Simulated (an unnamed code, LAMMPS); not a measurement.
# rapidly quenched Cu37Al22Si42: a classical model handed to DFT

How the cell was made: 79 atoms (29 Cu, 17 Al, 33 Si) placed at random at 4.03 g/cm^3, melted at 2000 K for 10 ps at fixed volume with the MEAM Al-Si-Mg-Cu-Fe potential (Jelinek et al., Phys. Rev. B 85, 245102 (2012)). Quenched from 1600 K to 300 K at 50 K/ps and zero pressure, held 5 ps, then minimised at fixed cell. It then ran for 0.34 ps of ab initio molecular dynamics with the unnamed code (PBE, PAW, plane waves, no spin); the last two thirds are averaged (114 frames, mean temperature 790 K). Composition: Cu 36.7, Al 21.5, Si 41.8 atom %, 79 atoms, 4.178 g/cm³.

The question is how far the functional moves the structure, and what X-rays and neutrons would then show.

The step of 2 fs has to resolve the fastest vibration, that of the lightest atoms and stiffest bonds. The volume is fixed, since the run is too short for a cell to find its own. One k-point, Γ, is the usual economy for a cell of this size.

Contents of input.yaml:

```yaml
crystal:
  lattice:
    - [10.86632, 0.0, 0.0]
    - [0.0, 10.86632, 0.0]
    - [0.0, 0.0, 10.86632]
  atoms:
    - { symbol: Cu, position: [0.47875, 0.6981, 0.60664] }
    - { symbol: Cu, position: [0.58969, 0.01198, 0.62821] }
    - { symbol: Cu, position: [0.15344, 0.57794, 0.56618] }
    - { symbol: Cu, position: [0.57602, 0.22591, 0.88556] }
[... 73 atom lines left out ...]
    - { symbol: Si, position: [0.58373, 0.90749, 0.06392] }
    - { symbol: Si, position: [0.2338, 0.50398, 0.37647] }
kpoints:
  mp_grid: { grid: [1, 1, 1] }
hamiltonian:
  xc: pbe
scf:
  occupations: { method: gaussian, width: 0.05 }
output:
  forces: true
md:
  timestep: 2.0
  n_steps: 170
  ensemble: nve
  temperature: 400
  initial_velocities: maxwell_boltzmann
  seed: 435
```

```console
$ dft run input.yaml --threads 4 --pin off --max-ram 8192MiB --backend cpu --events-out ev --progress --plain --runs-dir out
```

```text
Warning: md: disabling space-group detection — thermal motion breaks the input geometry's symmetry, so no spatial operation reduces the k-mesh or symmetrises the density; time reversal is kept, so that k and −k are [...]
Warning: RAYON_NUM_THREADS=4 ignored (pool sized by the plan → 4); use --threads N
Engine: dft, aarch64-unknown-linux-gnu
Pseudopotential: Cu, paw, valence charge 19, recommended cutoff 420 eV (normal), Cu.paw
Pseudopotential: Al, paw, valence charge 3, recommended cutoff 420 eV (normal), Al.paw
Pseudopotential: Si, paw, valence charge 4, recommended cutoff 420 eV (normal), Si.paw
Functional definition: PBE
Crystal: 79 atoms, lattice volume = 1283.061 Å³
Basis set: ecut = 420 eV, 25173 PW (Γ), exchange–correlation on 150×150×150 points (8 copies of the dense FFT grid, shifted against one another)
Bands: 446, of which v1, the nominal top of the filled ones, is band 367 counted from 1 (366 counted from 0)
k-points: 1
[... other set-up lines, SCF lines and steps between those shown are left out ...]
md step     0: t =     0.00 fs  T =   400.0 K  F+E_penalty+E_count = -222222.79923476 eV  E_kin = 4.032912 eV  conserved = -222218.76632280 eV  (13 SCF iters)
md step    17: t =    34.00 fs  T =   563.0 K  F+E_penalty+E_count = -222224.44549989 eV  E_kin = 5.676496 eV  conserved = -222218.76900405 eV  (4 SCF iters)
md step    34: t =    68.00 fs  T =   662.8 K  F+E_penalty+E_count = -222225.45176404 eV  E_kin = 6.682262 eV  conserved = -222218.76950162 eV  (4 SCF iters)
md step    51: t =   102.00 fs  T =   657.1 K  F+E_penalty+E_count = -222225.39334060 eV  E_kin = 6.625171 eV  conserved = -222218.76817004 eV  (4 SCF iters)
md step    68: t =   136.00 fs  T =   782.4 K  F+E_penalty+E_count = -222226.65831282 eV  E_kin = 7.888818 eV  conserved = -222218.76949485 eV  (4 SCF iters)
md step    85: t =   170.00 fs  T =   785.6 K  F+E_penalty+E_count = -222226.69110224 eV  E_kin = 7.920984 eV  conserved = -222218.77011782 eV  (4 SCF iters)
md step   102: t =   204.00 fs  T =   744.0 K  F+E_penalty+E_count = -222226.26972740 eV  E_kin = 7.500896 eV  conserved = -222218.76883167 eV  (4 SCF iters)
md step   119: t =   238.00 fs  T =   836.2 K  F+E_penalty+E_count = -222227.20172977 eV  E_kin = 8.431159 eV  conserved = -222218.77057116 eV  (4 SCF iters)
md step   136: t =   272.00 fs  T =   784.4 K  F+E_penalty+E_count = -222226.67669355 eV  E_kin = 7.908242 eV  conserved = -222218.76845132 eV  (4 SCF iters)
md step   153: t =   306.00 fs  T =   834.0 K  F+E_penalty+E_count = -222227.17825390 eV  E_kin = 8.409109 eV  conserved = -222218.76914503 eV  (4 SCF iters)
md step   170: t =   340.00 fs  T =   736.1 K  F+E_penalty+E_count = -222226.19068080 eV  E_kin = 7.421146 eV  conserved = -222218.76953524 eV  (8 SCF iters)
[... last step's energies and forces left out ...]
--- MD trajectory: 170 steps, t = 0.0 → 340.0 fs ---
  final state: T = 736.1 K   F+E_penalty+E_count = -222226.19068080 eV   E_kin = 7.421146 eV
  conserved energy: peak-to-peak 4.658e-3 eV (5.897e-5 eV/atom) over 340.0 fs
```

Run time: 26 min on 4 threads of Arm Neoverse V2 (shared host), peak memory 2 GiB.

S(Q) is the Faber–Ziman total, Σ ci cj fi fj (Sij − 1)/⟨f⟩² + 1. Below 4 Å⁻¹ the partials are summed on the cell's own reciprocal vectors (from 0.58 Å⁻¹) and folded with a Gaussian of σ = 0.13 Å⁻¹; above it they are transforms of g(r) out to 7.4 Å, tapered over the last 40 %. The fold lowers sharp peaks, and with so few vectors their positions are good to about 0.1 Å⁻¹. X-rays take neutral-atom form factors, neutrons coherent lengths (Cu 7.718, Al 3.449, Si 4.15071 fm). G(r) = 4πrρ₀[g(r) − 1] carries the resolution of a Lorch-windowed transform up to 20 Å⁻¹. The patterns are simulated, not measured. The cell is small: beyond half the box only the part of each shell inside it is counted, and low-Q values rest on few vectors.

```csv
pair,counted to (Å),"mean distance, DFT (Å)","neighbours, DFT","mean distance, start (Å)","neighbours, start"
Cu–Si,3.40,2.67,4.79,2.63,4.90
Cu–Al,3.68,2.89,2.56,2.94,2.34
Cu–Cu,3.56,2.85,3.05,2.92,3.03
Si–Si,3.10,2.65,3.04,2.80,2.97
Al–Al,3.64,3.02,4.30,2.99,4.94
Al–Si,3.50,2.90,3.15,2.79,2.76
```

Neighbours are of the second element around the first, counted to the first minimum of the DFT pair function in both columns; the start is one frame.

```
Q (Å⁻¹)  X-ray  neutron
    1.0  -0.03     0.00
    1.3   0.09     0.08
    1.6   0.21     0.18
    1.9   0.38     0.34
    2.2   0.52     0.54
    2.5   1.03     1.05
    2.8   1.58     1.56
    3.1   1.70     1.71
    3.4   1.35     1.36
    3.7   0.84     0.85
    4.0   0.55     0.56
    4.3   0.62     0.61
    4.6   0.86     0.84
    4.9   1.07     1.06
    5.2   1.20     1.20
    5.5   1.22     1.23
    5.8   1.12     1.13
    6.1   0.99     0.99
    6.4   0.92     0.91
    6.7   0.89     0.88
    7.0   0.89     0.89
    7.3   0.95     0.95
    7.6   1.05     1.05
    7.9   1.10     1.10
    8.2   1.07     1.07
    8.5   1.02     1.03
    8.8   0.99     0.99
    9.1   0.97     0.97
    9.4   0.95     0.95
    9.7   0.95     0.95
   10.0   0.99     0.99
   10.3   1.03     1.03
   10.6   1.04     1.04
   10.9   1.02     1.02
   11.2   1.00     1.00
   11.5   0.99     0.99
   11.8   0.99     0.99
```

Maxima of G(r), r in Å (Å⁻²): X-ray: 2.54 (2.87), 4.31 (0.63), 6.09 (0.10); neutron: 2.54 (2.91), 4.31 (0.56), 6.08 (0.13).

Bonded neighbours (only these pairs count: cutoffs Cu–Cu 3.56 Å, Cu–Al 3.68 Å, Cu–Si 3.4 Å, Al–Al 3.64 Å, Al–Si 3.5 Å, Si–Si 3.1 Å): Cu: 8 4.6 %, 9 19 %, 10 33 %, 11 21 %, 12 15 %, 13 6.2 %; Al: 8 1.6 %, 9 0.8 %, 10 9.4 %, 11 23 %, 12 37 %, 13 22 %, 14 5.1 %; Si: 6 2.0 %, 7 11 %, 8 23 %, 9 34 %, 10 21 %, 11 9.3 %. For Cu–Cu, Cu–Al, Cu–Si and Al–Al g doesn't fall to zero at the cutoff, so those shares hang on where it is put.

**Reading.** The run was started at 400 K and warmed, since the classical structure sheds energy on the DFT surface. The first shell holds 10.1 neighbours, the main peak of S(Q) has height 1.70 and Q₁r₁ = 7.9 (r₁ = 2.54 Å from G(r)); a dense simple liquid has about 12, over 2.3 and 7.7. So short a run can't rebuild the bonding pattern of the start.

[Logs are printed without paths, hosts, clocks, repeated set-up lines and the standing remarks that a program may print on its own settings, such as how far it seeks lower states.]
